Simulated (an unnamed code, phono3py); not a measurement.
Computed results, one entry a study.

CeO2 (Fm-3m): thermal conductivity with phono3py. It takes space group Fm-3m (No. 225, cubic). The conventional cell has a = 5.399 Å, b = 5.399 Å, c = 5.399 Å, α = 90.00°, β = 90.00°, γ = 90.00°. Nearest to Ce lie 8 O at 2.34 Å. Nearest to O lie 4 Ce at 2.34 Å. Farther neighbours and most contacts between anions are not listed. The calculation used DFT PBEsol, scalar-relativistic, plane waves, PAW; PAW set soft_1; phono3py on the unnamed code's force constants (and 1 further level or step) in the unnamed code and phono3py 4.10.0, with third order supercell 3×3×3, 6×6×6 supercell, pair cutoff 4.825 Å, dipole term on, q-mesh of the transport sums 19×19×19, isotopes natural, solver RTA, delta function tetrahedron in one of its runs. The κ at 300 K, RTA, natural isotopes, mesh 19×19×19 is 12.7 W/m/K, the κ at 300 K, RTA, pure, mesh 19×19×19 is 12.8 W/m/K and the κ at 300 K, LBTE, mesh 15×15×15 is 12.4 W/m/K. The κ at 300 K, with coherences, mesh 19×19×19 is 13.2 W/m/K. The κ at 300 K, no dipole term, mesh 19×19×19 is 13.0 W/m/K. On these constants κ of CeO2 at 300 K is 12.7 W/(m K) in the base run, by relaxation time; smearing and coherences move that between 12.7 and 13.2. The full solution gives 12.4 W/(m K) (phono3py, mesh 15×15×15). On the same constants and mesh the unnamed code's figure, which includes its coherence part, and phono3py's, which doesn't, differ by up to 11 %; with phono3py's own coherence part added, which is defined differently, the largest difference is 0.79 %. The last step of the mesh series (19 to 23) moves κ at 300 K by +2.0 %, while the coarsest mesh gives 66 % of the densest value. A measured thermal conductivity near room temperature is 10.8 W/m/K (arXiv:1611.05481); the calculated 12.4 W/m/K differs by +15 %. Four-phonon, defect and boundary scattering, which are left out, would lower the calculated value; thermal expansion is left out too.

```xyz
3
Lattice="0.0000 2.6993 2.6993 2.6993 0.0000 2.6993 2.6993 2.6993 0.0000" Properties=species:S:1:pos:R:3 pbc="T T T"
Ce    0.0000    0.0000    0.0000
O     1.3496    1.3496    1.3496
O     4.0489    4.0489    4.0489
```

Wall times in the study that this comes from, which may hold more runs than are used here (PBEsol, CeO2, 3 atoms in the unit cell, third-order supercell 3×3×3), on shared hosts:

| program | run | k-mesh | cutoff | q-mesh | supercell | dense mesh | hardware | runs | wall time |
| --- | --- | --- | --- | --- | --- | --- | --- | --- | --- |
| unnamed code | finite-displacement phonons and thermal conductivity | 12×12×12 | 420 eV | 6×6×6 | – | 19×19×19 | 1 × NVIDIA GB200 (shared by up to 2 runs) with 18 threads of Arm Neoverse V2 | 1 | 18 min |
| phono3py | three-phonon scattering from given force constants | – | – | – | 6×6×6 | 19×19×19 | 8 threads of Intel Xeon Platinum 8375C at 2.90GHz (Ice Lake) | 8 | 71 s to 2.1 min each |
| phono3py | three-phonon scattering from given force constants (altered settings) | – | – | – | 6×6×6 | 5×5×5 | 8 threads of Intel Xeon Platinum 8375C at 2.90GHz (Ice Lake) | 1 | 4.9 s |
| phono3py | three-phonon scattering from given force constants (altered settings) | – | – | – | 6×6×6 | 7×7×7 | 8 threads of Intel Xeon Platinum 8375C at 2.90GHz (Ice Lake) | 1 | 5.5 s |
| phono3py | three-phonon scattering from given force constants (altered settings) | – | – | – | 6×6×6 | 11×11×11 | 8 threads of Intel Xeon Platinum 8375C at 2.90GHz (Ice Lake) | 1 | 11 s |
| phono3py | three-phonon scattering from given force constants | – | – | – | 6×6×6 | 13×13×13 | 8 threads of Intel Xeon Platinum 8375C at 2.90GHz (Ice Lake) | 1 | 18 s |
| phono3py | three-phonon scattering from given force constants | – | – | – | 6×6×6 | 23×23×23 | 8 threads of Intel Xeon Platinum 8375C at 2.90GHz (Ice Lake) | 2 | 4.8 s to 5.1 min each |
| phono3py | three-phonon scattering from given force constants | – | – | – | 6×6×6 | 15×15×15 | 8 threads of Intel Xeon Platinum 8375C at 2.90GHz (Ice Lake) | 1 | 2.9 min |
| phono3py | three-phonon scattering from given force constants (altered settings) | – | – | – | 6×6×6 | 19×19×19 | 8 threads of Intel Xeon Platinum 8375C at 2.90GHz (Ice Lake) | 2 | 70 to 71 s each |

Each time is that of one step. Some steps read the files of earlier runs, which need not all be listed here.

[Logs are printed without paths, hosts, clocks, repeated set-up lines and the standing remarks that a program may print on its own settings, such as how far it seeks lower states.]

[Hosts, paths, dates, database ids (printed as entryN), source tags and the programs' standing remarks are cut or masked in the printed files.]

[A step with changed settings may run another functional than the one named; its input shows which.]
